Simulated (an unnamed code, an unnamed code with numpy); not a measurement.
# TlCl: doping and the phonons, part 3 of 3

Wanted: phonon shifts of TlCl against carrier density. The cell was relaxed beforehand at this level; its volume lies 12.0 % under that of the starting entry.

unnamed code; DFT LDA, scalar-relativistic, plane waves, PAW.

So far. Step 9 (Ground state, charge 0 e/cell): At this level the gap is 1.92 eV on the k-mesh of the self-consistent run, which can miss the band edges. The relaxed cell has a, b, c = 4.094, 11.586, 4.569 Å (conventional setting).

### 15. Ground state, charge 0.4 e/cell

Input file input.yaml:

```yaml
crystal:
  lattice:
    - [2.0471888597, -5.7932056282, 0.0]
    - [2.0471888597, 5.7932056282, 0.0]
    - [0.0, 0.0, 4.568621429]
  atoms:
    - { symbol: Tl, position: [0.3912232107, 0.6087767893, 0.75] }
    - { symbol: Tl, position: [0.6087767893, 0.3912232107, 0.25] }
    - { symbol: Cl, position: [0.8588454324, 0.1411545676, 0.25] }
    - { symbol: Cl, position: [0.1411545676, 0.8588454324, 0.75] }
total_charge: 0.4
kpoints:
  mp_grid: { grid: [10, 10, 8] }
hamiltonian:
  xc: lda
scf:
  occupations: { method: fermi_dirac, width: 0.1 }
  n_extra_bands: 10
output:
  forces: true
  stress: true
  eigenvalues: true
  populations: true
```

Command:

```sh
dft run input.yaml --threads 4 --pin off --max-ram 8192MiB --backend cpu --events-out ev --progress --plain --runs-dir out
```

Numbers of over 12 decimals in the logs are rounded to 6 here.

The log of the run:

```text
[...]
Crystal: 4 atoms, lattice volume = 108.366 Å³
Basis set: ecut = 420 eV, 2091 PW (Γ)
Bands: 30, of which v1, the nominal top of the filled ones, is band 20 counted from 1 (19 counted from 0)
Symmetry: 8 space group operations
[...]
k-points: 155 of 800
[...]
k-point 2: bands = [... 16 lower, 3.4612, 3.5886, 4.1499, 4.6304, 9.3827, 10.5474, 11.0500, 11.1135, ... 6 higher]
  k-point 154: bands = [... 16 lower, 3.7461, 3.7461, 5.2630, 5.2630, 7.9652, 7.9652, 11.2491, 11.2491, ... 6 higher]
--- Löwdin populations: 4 sites ---
  site symbol       q [e]
     0     Tl     12.6470
     1     Tl     12.6470
     2     Cl      7.1217
     3     Cl      7.1217
  spilling = 0.001584 (of n_electrons = 39.600000)
[key lines of the parts left out:]
SCF converged after 8 iterations
Free energy (F): -24387.009569 eV
Fermi energy:    5.071035 eV
P = ⅓ Tr σ = -1.0723 GPa (-10.723 kbar)
```

The job ended after 7.4 s (4 threads of Arm Neoverse V2, shared host; peak memory 0.65 GiB; 28 s of CPU time).

### 16. Phonons, charge 0.4 e/cell

input.yaml, as its differences from that of step 15:

```diff
@@ -19,5 +19,4 @@
 output:
-  forces: true
-  stress: true
   eigenvalues: true
-  populations: true
+phonons:
+  method: dfpt
```

The log of the run:

```text
[...]
Crystal: 4 atoms, lattice volume = 108.366 Å³
Basis set: ecut = 420 eV, 2091 PW (Γ), exchange–correlation on 90×90×64 points (8 copies of the dense FFT grid, shifted against one another)
Bands: 30, of which v1, the nominal top of the filled ones, is band 20 counted from 1 (19 counted from 0)
Symmetry: 8 space group operations
k-points: 155 of 800 (irreducible under 4 space group operations, time reversal used)
[...]
k-point 1: bands = [... 16 lower, 3.3197, 3.4678, 3.5874, 4.2497, 10.3163, 10.3963, 11.4483, 12.3736, ... 6 higher]
  k-point 2: bands = [... 16 lower, 3.4612, 3.5886, 4.1499, 4.6304, 9.3827, 10.5474, 11.0500, 11.1135, ... 6 higher]
  k-point 154: bands = [... 16 lower, 3.7461, 3.7461, 5.2630, 5.2630, 7.9653, 7.9653, 11.2491, 11.2491, ... 6 higher]
[...]
ASR residual: 7.019e-5 → 0.000e0 eV/Å²; symmetrization residual: 1.326e-5 eV/Å²
  ASR residual per site (eV/Å²): 7.02e-5 7.02e-5 3.03e-5 3.03e-5
[...]
[key lines of the parts left out:]
SCF converged after 9 iterations
Free energy (F): -24387.009570 eV
Fermi energy:    5.071037 eV
```

Run time: 65 s. Hardware: 4 threads; peak memory 1.5 GiB; 4.2 min of CPU time.

### 17. The series

This step: DFT LDA, scalar-relativistic, plane waves, PAW (unnamed code with numpy post-processing).

At the cell of the ground state; adiabatic phonons, no LO-TO term. Series, by row:

```
cell charge x on a uniform background (positive: holes) (e/cell)  carriers (cm^-3)  pressure change (GPa)  gap between the band sets (eV)  Fermi level - valence top (eV)  largest force component (eV/Å)  highest Γ mode (cm⁻¹)  lowest optical Γ mode (cm⁻¹)  lowest mode off Γ (cm⁻¹)
                                                            -0.4           3.69e21                  0.256                           1.882                           2.703                          0.1236                    121                            20                         -
                                                           -0.16           1.48e21                   0.06                           1.907                           2.418                          0.0475                  121.4                          22.9                         -
                                                           -0.04           3.69e20                      0                            1.92                           2.113                          0.0141                  123.5                          23.7                         -
                                                               0                 0                 -0.002                           1.924                               -                          0.0012                  123.9                          23.8                         -
                                                            0.04           3.69e20                 -0.129                           1.936                         -0.0862                          0.0151                  122.7                          23.1                         -
                                                            0.16           1.48e21                  -0.47                           1.972                         -0.2908                          0.0633                  119.4                            21                         -
                                                             0.4           3.69e21                 -1.072                           2.042                         -0.4632                           0.156                  110.8                          16.5                         -
```

Frequency against cell charge x on a uniform background (positive: holes):

```csv
cell charge x on a uniform background (positive: holes) (e/cell),highest Γ mode (cm⁻¹),lowest optical Γ mode (cm⁻¹)
-0.400,121,20
-0.160,121,22.9
-0.040,124,23.7
0.000,124,23.8
0.040,123,23.1
0.160,119,21
0.400,111,16.5
```

### 18. What came out

- cell charge x on a uniform background (positive: holes) (e/cell), first and last: -0.4 and 0.4
- pressure change (GPa), first and last: 0.256 and -1.072
- gap between the band sets (eV), first and last: 1.882 and 2.042
- Fermi level - valence top (eV), first and last: 2.703 and -0.4632
- largest force component (eV/Å), first and last: 0.1236 and 0.156
- highest Γ mode (cm⁻¹), first and last: 121 and 110.8
- lowest optical Γ mode (cm⁻¹), first and last: 20 and 16.5

What this shows: With electrons at 3.7e21 cm⁻³ the highest zone-centre frequency falls by 2.3 %. With holes at 3.7e21 cm⁻³ the highest zone-centre frequency falls by 10.6 %. The highest zone-centre frequency goes from 124 to 111 cm⁻¹ at the last point. Frequencies are ranked by size, not followed by pattern, so where modes cross a single mode can soften far more than these figures show. In the members of the series only the zone centre was solved for the phonons. The ions stay at the places of the neutral crystal. The added charge is neutralised by a uniform background, so no dopant atoms are present, and the pressure of such a cell depends on that convention. Spin–orbit coupling is left out, which can shift and split bands of the heavier elements.

[Launcher and loader lines and one remark on files are left out of these logs.]

[Logs are printed without paths, hosts, clocks, repeated set-up lines and the standing remarks that a program may print on its own settings, such as how far it seeks lower states.]

[Hosts, paths, dates, database ids (printed as entryN), source tags and the programs' standing remarks are cut or masked in the printed files.]
